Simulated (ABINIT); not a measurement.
# A GW chain in ABINIT: B2O3 (Cmc2_1), part 3 of 3

Aim: the G0W0 gap of B2O3 (Cmc2_1) on PBEsol, step by step.

ABINIT 10.8.3; PBEsol and many-body steps on it, plane waves. Known limits of the many-body steps: not at the basis limit; coarse k mesh.

So far. Step 3 (Bands along the symmetry lines): The gap is 8.525 eV, +0.020 eV from the run before at this level. Step 4 (Empty states on the mesh, 3×3×2 mesh, 402 bands): On this mesh the gap is 8.555 eV. The earlier step found 8.505 eV, so this mesh misses an edge.

## (5) Screening, 3×3×2 mesh, 366 bands, screening to 201.4 eV

The RPA dielectric matrix is built and inverted for each q.

This step: RPA screening on PBEsol, plane waves, norm-conserving pseudopotentials.

Input file run.abi:

```
acell 3*1.0 Angstrom
rprim 
  3.908652957500 -2.309224812200 0.000000000000
  3.908652957500 2.309224812200 0.000000000000
  0.000000000000 0.000000000000 4.133428500000
ntypat 2
znucl 5 8
natom 10
typat 1 1 1 1 2 2 2 2 2 2
xred 
  0.324448730000 0.005559930000 0.432205470000
  0.675551270000 0.994440070000 0.932205470000
  0.005559930000 0.324448730000 0.932205470000
  0.994440070000 0.675551270000 0.432205470000
  0.245118930000 0.754881070000 0.499814370000
  0.754881070000 0.245118930000 0.999814370000
  0.660523020000 0.921122190000 0.581586350000
  0.339476980000 0.078877810000 0.081586350000
  0.921122190000 0.660523020000 0.081586350000
  0.078877810000 0.339476980000 0.581586350000
pp_dirpath "pseudos"
pseudos "B.upf, O.upf"
ecut 36
ngkpt 3 3 2
nshiftk 1
shiftk 0 0 0
kptopt 1
chksymbreak 0
istwfk *1
occopt 1
irdwfk 1
optdriver 3
nband 366
ecuteps 7.4
inclvkb 2
awtr 1
symchi 1
indata_prefix "in"
outdata_prefix "out"
tmpdata_prefix "tmp"
```

On the command line:

```bash
$ OMP_NUM_THREADS=1 mpirun -n 4 abinit run.abi > log
```

Numbers of over 12 decimals in the logs are rounded to 6 here.

Output:

```text
.Version 10.8.3 of ABINIT. v10.8.2 released Aug 2026.

 Symmetries : space group Cm c 2_1 (# 36); Bravais oC (1-face-center ortho.)
[... echo of the input left out ...]
== DATASET  1 ==================================================================
-   mpi_nproc: 4, omp_nthreads: 1 (-1 if OMP is not activated)

--- !DatasetInfo
iteration_state: {dtset: 1, }
dimensions: {natom: 10, nkpt: 8, mband: 366, nsppol: 1, nspinor: 1, nspden: 1, mpw: 5220, }
cutoff_energies: {ecut:  36.0, pawecutdg:  -1.0, }
electrons: {nelect:   4.80000000E+01, charge:   0.00000000E+00, occopt:   1.00000000E+00, tsmear:   1.00000000E-02, }

 SCREENING: Calculation of the susceptibility and dielectric matrices

 Based on a program developped by R.W. Godby, V. Olevano, G. Onida, and L. Reining.
 Incorporated in ABINIT by V. Olevano, G.-M. Rignanese, and M. Torrent.
.Using double precision arithmetic ; gwpc =  8

[... cell and pseudopotentials left out ...]
--------------------------------------------------------------------------------

 ==== K-mesh for the wavefunctions ====
 Number of points in the irreducible wedge :     8
[... list of points left out ...]
 Together with  4 symmetry operations and time-reversal symmetry
 yields    18 points in the full Brillouin Zone.

 ==== Q-mesh for the screening function ====
 Number of points in the irreducible wedge :     8
[... list of points left out ...]
 Together with  4 symmetry operations and time-reversal symmetry
 yields    18 points in the full Brillouin Zone.

 setmesh: FFT mesh size selected  =    36x   36x   32
          total number of points  =        41472

 vcoul_init : cutoff-mode = AUXILIARY_FUNCTION
 q-points for optical limit:   1
     1)      0.000010    0.000020    0.000030

- screening: taking advantage of time-reversal symmetry
- Maximum band index for partially occupied states nbvw = 24
- Remaining bands to be divided among processors   nbcw = 342
- Number of bands treated by each node ~85

 Number of electrons calculated from density =   48.0000; Expected =   48.0000
 average of density, n =  0.095326
 r_s =    1.3580
 omega_plasma =   29.7825 [eV]

 calculating chi0 at frequencies [eV] :
  1    0.000000E+00    0.000000E+00
  2    0.000000E+00    2.978249E+01

--------------------------------------------------------------------------------
  q-point number  1        q = ( 0.000000, 0.000000, 0.000000) [r.l.u.]
--------------------------------------------------------------------------------
[... chi0 elements left out ...]
 For q-point:  0.000010 0.000020 0.000030
  dielectric constant =   2.8844
  dielectric constant without local fields =   3.1015

  Average fulfillment of the sum rule on Im[epsilon] for q-point    1 :     86.11  [%]
[... wings left out ...]
  q-point number  2        q = ( 0.333333, 0.000000, 0.000000) [r.l.u.]
--------------------------------------------------------------------------------
[... chi0 elements left out ...]
  Average fulfillment of the sum rule on Im[epsilon] for q-point    2 :     89.50  [%]

 [... 6 further q-points ...]
```

The job ended after 3.7 min (4 MPI ranks of Arm Neoverse V2, shared host; peak memory 2.9 GiB).

Numbers from this step:

* ε∞ with local fields, on this mesh, along the program's q direction: 2.884
* the same without local fields: 3.102
* plasma frequency: 29.78 eV
* plane waves in the screening matrix: 469

Local fields lower ε∞ by 7 %. On a Γ-centred mesh this coarse the value itself is usually too large, while a short band sum pulls it down.

## (6) Self-energy, 3×3×2 mesh, 366 bands, screening to 201.4 eV

The self-energy is evaluated for the states that the input lists, and the levels follow from it, in one-shot runs by the linearised quasiparticle equation.

This step: G0W0 on PBEsol, plane waves, norm-conserving pseudopotentials.

run.abi, as its differences from that of step 5:

```diff
@@ -31,8 +31,17 @@
 irdwfk 1
-optdriver 3
+optdriver 4
 nband 366
+gwcalctyp 0
+ecutsigx 36
+symsigma 1
+nkptgw 2
+kptgw 
+  0.0000000000 0.0000000000 0.5000000000
+  0.0000000000 0.0000000000 0.0000000000
+bdgw 
+  23 26
+  23 26
 ecuteps 7.4
-inclvkb 2
-awtr 1
-symchi 1
+irdscr 1
+ppmodel 1
 indata_prefix "in"
```

Output:

```text
.Version 10.8.3 of ABINIT. v10.8.2 released Aug 2026.

 Symmetries : space group Cm c 2_1 (# 36); Bravais oC (1-face-center ortho.)
[... echo of the input left out ...]
== DATASET  1 ==================================================================
-   mpi_nproc: 4, omp_nthreads: 1 (-1 if OMP is not activated)

--- !DatasetInfo
iteration_state: {dtset: 1, }
dimensions: {natom: 10, nkpt: 8, mband: 366, nsppol: 1, nspinor: 1, nspden: 1, mpw: 5220, }
cutoff_energies: {ecut:  36.0, pawecutdg:  -1.0, }
electrons: {nelect:   4.80000000E+01, charge:   0.00000000E+00, occopt:   1.00000000E+00, tsmear:   1.00000000E-02, }

 SIGMA: Calculation of the GW corrections

 Based on a program developped by R.W. Godby, V. Olevano, G. Onida, and L. Reining.
 Incorporated in ABINIT by V. Olevano, G.-M. Rignanese, and M. Torrent.
.Using double precision arithmetic ; gwpc =  8

[... cell and pseudopotentials left out ...]
--------------------------------------------------------------------------------

 ==== K-mesh for the wavefunctions ====
 Number of points in the irreducible wedge :     8
[... list of points left out ...]
 Together with  4 symmetry operations and time-reversal symmetry
 yields    18 points in the full Brillouin Zone.

 ==== Q-mesh for screening function ====
 Number of points in the irreducible wedge :     8
[... list of points left out ...]
 Together with  4 symmetry operations and time-reversal symmetry
 yields    18 points in the full Brillouin Zone.

 vcoul_init : cutoff-mode = AUXILIARY_FUNCTION
 q-points for optical limit:   1
     1)      0.000010    0.000020    0.000030
 setmesh: FFT mesh size selected  =    54x   54x   48
          total number of points  =       139968

 Number of electrons calculated from density =   48.0000; Expected =   48.0000
 average of density, n =  0.095326
 r_s =    1.3580
 omega_plasma =   29.7825 [eV]

 === KS Band Gaps ===
  >>>> For spin  1
   Minimum direct gap =   8.7955 [eV], located at k-point      :   0.0000  0.0000  0.0000
   Fundamental gap    =   8.5549 [eV], Top of valence bands at :   0.0000  0.0000  0.5000
                                       Bottom of conduction at :   0.0000  0.0000  0.0000
 SIGMA fundamental parameters:
 PLASMON POLE MODEL  1
 number of plane-waves for SigmaX                 5217
 number of plane-waves for SigmaC and W            469
 number of plane-waves for wavefunctions          5217
 number of bands                                   366
 number of independent spin polarizations            1
 number of spinorial components                      1
 number of k-points in IBZ                           8
 number of q-points in IBZ                           8
 number of symmetry operations                       4
 number of k-points in BZ                           18
 number of q-points in BZ                           18
 number of frequencies for dSigma/dE                 9
 frequency step for dSigma/dE [eV]                0.25
 number of omega for Sigma on real axis              0
 max omega for Sigma on real axis  [eV]           0.00
 zcut for avoiding poles [eV]                     0.10

 EPSILON^-1 parameters (SCR file):
 dimension of the eps^-1 matrix on file            469
 dimension of the eps^-1 matrix used               469
 number of plane-waves for wavefunctions          5217
 number of bands                                   366
 number of q-points in IBZ                           8
 number of frequencies                               2
 number of real frequencies                          1
 number of imag frequencies                          1

 matrix elements of self-energy operator (all in [eV])

 Perturbative Calculation

--- !SelfEnergy_ee
iteration_state: {dtset: 1, }
kpoint     : [   0.000,    0.000,    0.500, ]
spin       : 1
KS_gap     :    8.934
QP_gap     :   12.070
Delta_QP_KS:    3.137
data: !SigmaeeData |
     Band     E0 <VxcDFT>   SigX SigC(E0)      Z dSigC/dE  Sig(E)    E-E0       E
       23   3.071 -20.366 -26.306   4.051   0.823  -0.216 -21.920  -1.554   1.517
       24   3.071 -20.365 -26.306   4.051   0.823  -0.216 -21.920  -1.554   1.516
       25  12.004 -13.974  -7.476  -4.649   0.856  -0.168 -12.391   1.582  13.587
       26  12.004 -13.974  -7.476  -4.649   0.856  -0.168 -12.391   1.582  13.587

--- !SelfEnergy_ee
iteration_state: {dtset: 1, }
kpoint     : [   0.000,    0.000,    0.000, ]
spin       : 1
KS_gap     :    8.796
QP_gap     :   11.470
Delta_QP_KS:    2.675
data: !SigmaeeData |
     Band     E0 <VxcDFT>   SigX SigC(E0)      Z dSigC/dE  Sig(E)    E-E0       E
       23   2.811 -19.789 -25.793   4.024   0.824  -0.213 -21.422  -1.633   1.178
       24   2.830 -20.117 -25.799   3.821   0.824  -0.213 -21.651  -1.534   1.296
       25  11.626 -12.858  -7.486  -4.052   0.864  -0.158 -11.717   1.141  12.766
       26  12.200 -13.065  -6.778  -4.365   0.861  -0.161 -11.409   1.656  13.856

== END DATASET(S) ==============================================================
================================================================================

 -outvars: echo values of variables after computation  --------
           etotal      0.0000000000E+00
            nband         366
             nkpt           8
          spgroup          36
 [... the other variables as echoed above ...]

 Calculation completed.
```

Run time: 55 s. Hardware: 4 MPI ranks; peak memory 2.8 GiB; 3.6 min of CPU time.

This step gave:

```
G0W0 gap on the points computed              : 11.25 eV
starting gap on the mesh                     : 8.555 eV
k of the valence top                         : 0, 0, 0.5
k of the conduction bottom                   : 0, 0, 0
Z at the valence top                         : 0.823
Z at the conduction bottom                   : 0.864
least direct G0W0 gap on the computed points : 11.47 eV
```

The gap on the mesh goes from 8.55 eV to 11.25 eV, a correction of +2.69 eV. The start differs from the 8.51 eV found before because the two sample other k points.

Limits: finite bands, cutoff and mesh; coarse k mesh. v1 is the top filled band, c1 the lowest empty one. Levels before and after the correction, in eV, zero at the valence-band top of each column:

```
           conduction bottom  valence top
Kohn-Sham               8.55         0.00
     G0W0              11.25         0.00
```

```
                     level  energy (eV)
Kohn-Sham  (0 0 0.5) v2-v1        0.000
Kohn-Sham  (0 0 0.5) c1-c2        8.934
Kohn-Sham             Γ v2       -0.259
Kohn-Sham             Γ v1       -0.241
Kohn-Sham             Γ c1        8.555
Kohn-Sham             Γ c2        9.130
     G0W0  (0 0 0.5) v2-v1        0.000
     G0W0  (0 0 0.5) c1-c2       12.070
     G0W0             Γ v2       -0.339
     G0W0             Γ v1       -0.221
     G0W0             Γ c1       11.249
     G0W0             Γ c2       12.339
```

## (7) Where the time went

Times are wall times on 4 MPI ranks of Arm Neoverse V2, shared host, good to a factor of about two.

```
                          step     time  share  memory (GiB)
                  ground state     92 s   14 %          0.49
bands along the symmetry lines     40 s    6 %          0.42
      empty states on the mesh    4 min   37 %          0.63
                     screening  3.7 min   34 %           2.9
                   self-energy     55 s    8 %           2.8
```

## (8) Results

- PBEsol gap: 8.51 eV, indirect
- G0W0 gap on the mesh: 11.25 eV
- G0W0 gap over the zone (rigid shift): 11.20 eV
- GW settings: 3×3×2 mesh, 366 bands, screening to 201.4 eV, Godby-Needs plasmon pole
- known limits: not at the basis limit; coarse k mesh

**Reading.** G0W0 moves the gap on the mesh from 8.55 eV to 11.25 eV (+2.69 eV), with Z of 0.82 and 0.86 at the edges. The mesh misses the band edges by 0.05 eV in all; a rigid shift gives 11.20 eV for the zone. Local fields lower the RPA ε∞ on this mesh from 3.10 to 2.88; a Γ-centred mesh this coarse tends to raise both, most where the direct gap is narrow, while a short band sum lowers them. Only 2 of the mesh's irreducible points were corrected, so a valley elsewhere could overtake. Bands and cutoff are finite, so the gap is not at the basis limit. The miss can reach some tenths of an eV and take either sign; the mesh is an error of its own. In the G0W0 run levels were corrected at 2 k points alone, so a gap called «on the mesh» is the least over those, and an edge elsewhere would be missed. The 3×3×2 mesh is coarse for this cell, which bears on the long-range parts of exchange and screening.

[Paths, hosts, dates, memory and timing lines, banners, echoed tables and standing remarks are left out of the program output.]

[Logs are printed without paths, hosts, clocks, repeated set-up lines and the standing remarks that a program may print on its own settings, such as how far it seeks lower states.]

[Runs of the session that timed out or met a known fault of the program may be left out.]

[Hosts, paths, dates, database ids (printed as entryN), source tags and the programs' standing remarks are cut or masked in the printed files.]

[G0W0 gaps are taken among the corrected bands and points alone; a level outside them can change the order at an edge.]

[Where the unnamed code stands beside ABINIT at settings called matched, ABINIT's density can come from a denser mesh and the files from another edition; pairs whose starting gaps differed by over 0.03 eV were left out, so agreement reads better than it is.]
